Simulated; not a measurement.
# Indium: transport Debye temperature, temperature coefficient and 800 K extrapolation of the phonon-limited resistivity

## Problem

Indium serves as a soft solder, a seal and a bump contact, and its resistance is often needed at temperatures between or beyond the tabulated ones. For the body-centred tetragonal crystal, the phonon-limited resistivity averaged over the axes has been computed from density-functional theory (PBE). Starting structures of one or more of the runs came from the Crystallography Open Database.

The values at 100, 150 and 200 K are 3.166, 4.883 and 6.581 µΩ cm. Those at 300 and 400 K are listed here, with the temperature whose computed value is withheld from the fit.

| quantity | symbol | value | unit | origin |
| --- | --- | --- | --- | --- |
| withheld temperature | $T^*$ | 800 | K | setting of the series |
| resistivity at 300 K (from the table) | $\rho_1$ | 9.973 | µΩ cm | computed [1] |
| resistivity at 400 K (from the table) | $\rho_2$ | 13.393 | µΩ cm | computed [1] |

[1] Computed: unnamed code, DFT PBE, scalar-relativistic, plane waves, PAW.

(a) Derive the high-temperature form of the Bloch-Grüneisen law and bring it to a straight line.

(b) Find the slope and the transport Debye temperature $\theta_R$ from the five values.

(c) Find the temperature coefficient at 293 K.

(d) Predict the resistivity at 800 K from the law and from a straight line through the last two points, and judge both.

## From electron-phonon scattering to a straight line

The lowest-order variational solution of the Boltzmann equation is

$$\rho=CT\int_0^\infty\frac{d\omega}{\omega}\,\alpha^2F_{\rm tr}(\omega)\left[\frac{x/2}{\sinh(x/2)}\right]^2,\qquad x=\frac{\hbar\omega}{k_BT},\qquad C=\frac{4\pi k_B\Omega}{\hbar e^2N\langle v^2\rangle}.$$

Here $\Omega$ is the cell volume, $N$ the density of states at the Fermi level for both spins, and $\langle v^2\rangle$ the mean square velocity along the current. The first approximation is to treat $C$ and $\alpha^2F_{\rm tr}$ as independent of temperature.

With $y=x/2$, $(\sinh y/y)^2=1+y^2/3+2y^4/45+\dots$, whose inverse gives

$$\left[\frac{x/2}{\sinh(x/2)}\right]^2=1-\frac{x^2}{12}+\frac{x^4}{240}-\dots$$

Let $A=C\int d\omega\,\alpha^2F_{\rm tr}/\omega$, and let $\mu_n$ be the mean of $(\hbar\omega/k_B)^n$ under the weight $\alpha^2F_{\rm tr}/\omega$. Then

$$\rho=AT\left[1-\frac{\mu_2}{12T^2}+\frac{\mu_4}{240T^4}-\dots\right].$$

The second approximation is the Bloch-Grüneisen spectrum, $\alpha^2F_{\rm tr}\propto\omega^4$ up to $k_B\theta_R/\hbar$. In temperature units,

$$\mu_2=\frac{\int_0^{\theta_R}t^5dt}{\int_0^{\theta_R}t^3dt}=\frac{2}{3}\theta_R^2,\qquad \mu_4=\frac{\int_0^{\theta_R}t^7dt}{\int_0^{\theta_R}t^3dt}=\frac{1}{2}\theta_R^4,$$

$$\rho=AT\left[1-\frac{\theta_R^2}{18T^2}+\frac{\theta_R^4}{480T^4}-\dots\right].$$

The third approximation drops the $T^{-4}$ term. With $T$ in K and $\rho$ in µΩ cm, define $Y=10^3\rho/T$ and $X=10^6/T^2$. Then

$$Y=a+bX,\qquad a=10^3A,\qquad b=-\frac{a\,\theta_R^2}{18\times10^6}.$$

## Slope and transport Debye temperature

Fitted rows; u = X less its mean, w = Y less its mean; the sums of the last two columns are S_xx and S_xy (computed: unnamed code, DFT PBE, scalar-relativistic, plane waves, PAW):

| T (K) | ρ (µΩ cm) | X | Y | u | w | u² | u·w |
| --- | --- | --- | --- | --- | --- | --- | --- |
| 100 | 3.166 | 100.000 | 31.660 | 62.6390 | −1.1088 | 3923.6 | −69.45 |
| 150 | 4.883 | 44.444 | 32.553 | 7.0830 | −0.2158 | 50.2 | −1.53 |
| 200 | 6.581 | 25.000 | 32.905 | −12.3610 | 0.1362 | 152.8 | −1.68 |
| 300 | 9.973 | 11.111 | 33.243 | −26.2500 | 0.4742 | 689.1 | −12.45 |
| 400 | 13.393 | 6.250 | 33.483 | −31.1110 | 0.7142 | 967.9 | −22.22 |
| sum |  | 186.805 | 163.844 |  |  | 5783.6 | −107.33 |
| mean |  | 37.3610 | 32.7688 |  |  |  |  |

Least squares gives

$$b=\frac{S_{xy}}{S_{xx}}=\frac{-107.33}{5783.6}=-0.0186,$$

$$a=\bar Y-b\bar X=32.7688+0.0186\times37.3610=33.4637.$$

Residuals of the line, Y less (intercept + slope × X) (arithmetic):

| X | Y | line | residual |
| --- | --- | --- | --- |
| 100.000 | 31.660 | 31.6037 | 0.0563 |
| 44.444 | 32.553 | 32.6370 | −0.0840 |
| 25.000 | 32.905 | 32.9987 | −0.0937 |
| 11.111 | 33.243 | 33.2570 | −0.0140 |
| 6.250 | 33.483 | 33.3475 | 0.1355 |

The root of the sum of squared residuals $r_i$ over $n-2=3$ is the scatter, $s=0.11$. The transport Debye temperature is

$$\theta_R=\sqrt{\frac{-18\times10^6\,b}{a}}=\sqrt{\frac{18\times10^6\times0.0186}{33.4637}}=100\ \text{K}.$$

The truncated law turns negative below $\theta_R/\sqrt{18}$, about 24 K, so it must not be carried to low temperature.

## Temperature coefficient at 293 K

$$\rho_{293}=\frac{293}{10^3}\left(33.4637-\frac{0.0186\times10^6}{293^2}\right)=9.741\ \text{µΩ cm}.$$

Since $\rho=AT+B/T$ with $B=10^3b$, the derivative is $d\rho/dT=A-B/T^2$, and

$$\alpha_{293}=\frac{1}{9.741\times10^3}\left(33.4637+\frac{0.0186\times10^6}{293^2}\right)=3.46\times10^{-3}\ \text{K}^{-1}.$$

This is slightly above $1/T$, as the negative $B$ requires.

## Two predictions for 800 K

For the law, $X^*=10^6/800^2=1.562$ and

$$\rho^*=\frac{800}{10^3}\,(33.4637-0.0186\times1.562)=26.75\ \text{µΩ cm}.$$

The standard error of $Y$ at this point is

$$\sigma_{\rm pred}=0.11\sqrt{1+\frac15+\frac{(1.562-37.3610)^2}{5783.6}}=0.13,$$

or about 0.1 µΩ cm in $\rho$. The straight line gives

$$\rho^*_{\rm lin}=13.393+\frac{13.393-9.973}{400-300}\,(800-400)=27.07\ \text{µΩ cm}.$$

| quantity | this estimate | held against | unit | estimate less reference |
| --- | --- | --- | --- | --- |
| ρ at 800 K, series | 26.75 | 27.58 (a) | µΩ cm | −0.83 (−3.0 %) |
| the same, straight line | 27.07 | 27.58 (a) | µΩ cm | −0.51 (−1.8 %) |
| θ_R, against the Debye temperature of the second moment of the phonon spectrum | 100 | 122 (b) | K | −22.0 (−18.0 %) |

(a) Full calculation of the withheld temperature, by the program, DFT PBE, scalar-relativistic, plane waves, PAW.

(b) Full calculation, as in [1].

The references are computed at the same level as the fitted values, so they test the law and not the description of indium. Real indium is liquid at 800 K; the value there belongs to a hypothetical crystal held solid.

## Why the law falls short

Both predictions are low, and the plain line is the better one. The law misses by about eight times its standard error. As the scatter of computed values is misfit and rounding, that ratio is only a guide, but it points to a wrong form. Further computed values, not used in the fit, show where.

Further members of the series, neither fitted nor withheld (outside the range of the series, or beyond five rows) (computed: unnamed code, DFT PBE, scalar-relativistic, plane waves, PAW):

| T (K) | ρ (µΩ cm) |
| --- | --- |
| 20 | 0.280 |
| 50 | 1.375 |
| 80 | 2.463 |
| 273 | 9.055 |
| 500 | 16.863 |
| 600 | 20.387 |

From 400 to 800 K, $10^3\rho/T$ keeps rising by about 0.25 per 100 K, without slowing. The law requires the rise to die away as $\rho/T$ approaches $A$, whatever the value of $\theta_R$.

The dropped $T^{-4}$ term is not the cause. It adds about 0.07 to $Y$ at 100 K and almost nothing at 400 K, where the largest residual stands. Thermal expansion is excluded too, because the calculation keeps the lattice harmonic at fixed volume.

Nor is it the lowest-order solution, which shows the same rise when it is evaluated in the full calculation. What remains is the assumption of a constant electronic factor, or a numerical error that changes with temperature. The thermal window is even about the chemical potential, so averaging a smooth function of energy over it cancels the linear term and leaves a correction that starts as $T^2$. With the lattice term $bX$ taken out, the remainder is flat between 150 and 200 K and then bends upward, as a $T^2$ correction would. Above about 600 K it is nearly straight, so a pure $T^2$ term does not describe the whole rise.

The scattering mesh matters as well. On a mesh half as fine, $\rho/T$ grows by about 5 % between 300 and 800 K, against about 4 % on the mesh used here. The rise survives the change, but its size is not converged, and the resistivity itself differs by more than a tenth between the two meshes at these temperatures. A warning that the eigensolver had not converged is a further reason for caution.

The low $\theta_R$ has a different explanation. The reference Debye temperature weights the same modes differently. If $\alpha^2F_{\rm tr}$ followed $\omega^2$ instead of $\omega^4$, $\mu_2$ would be half the squared cutoff, and the formula would return a $\theta_R$ about 13 % below that cutoff. This has the sign and much of the size of the miss. The full calculation bears it out: the second moment of $\alpha^2F$, the coupling spectrum without the transport weight, gives about 97 K by the same formula. The rise of $\rho/T$ works the other way: it steepens the fitted slope and raises $\theta_R$.

For a real sample near room temperature, thermal expansion softens the phonons and tends to raise the temperature coefficient, while defects add a residual resistivity and lower it.

## The limiting input

For $\theta_R$ the limiting input is the resistivity at 100 K, which supplies about two thirds of $S_{xx}$. Raising it by 1 % makes the slope shallower by nearly a fifth and lowers $\theta_R$, which goes as $\sqrt{|b|}$, by about 10 %. A relative error common to all temperatures cancels from $\theta_R$ and $\alpha_{293}$.

At 800 K the slope hardly matters: its term is about 0.1 % of the result. The prediction scales directly with $A$, and its accuracy is limited by the assumption that $A$ stays constant beyond 400 K.

Measured cost of this study's runs, whether or not they are used above (PBE, In, 1 atom, k-mesh 12×12×12, cutoff 420 eV), all on 4 threads of Arm Neoverse V2, shared host:

| run | q-mesh | dense mesh | runs | wall time |
| --- | --- | --- | --- | --- |
| cell relaxation | – | – | 2 | 3.1 to 3.3 s each |
| DFPT phonons and electron-phonon coupling | 4×4×4 | 20×20×20 | 1 | 6.5 min |
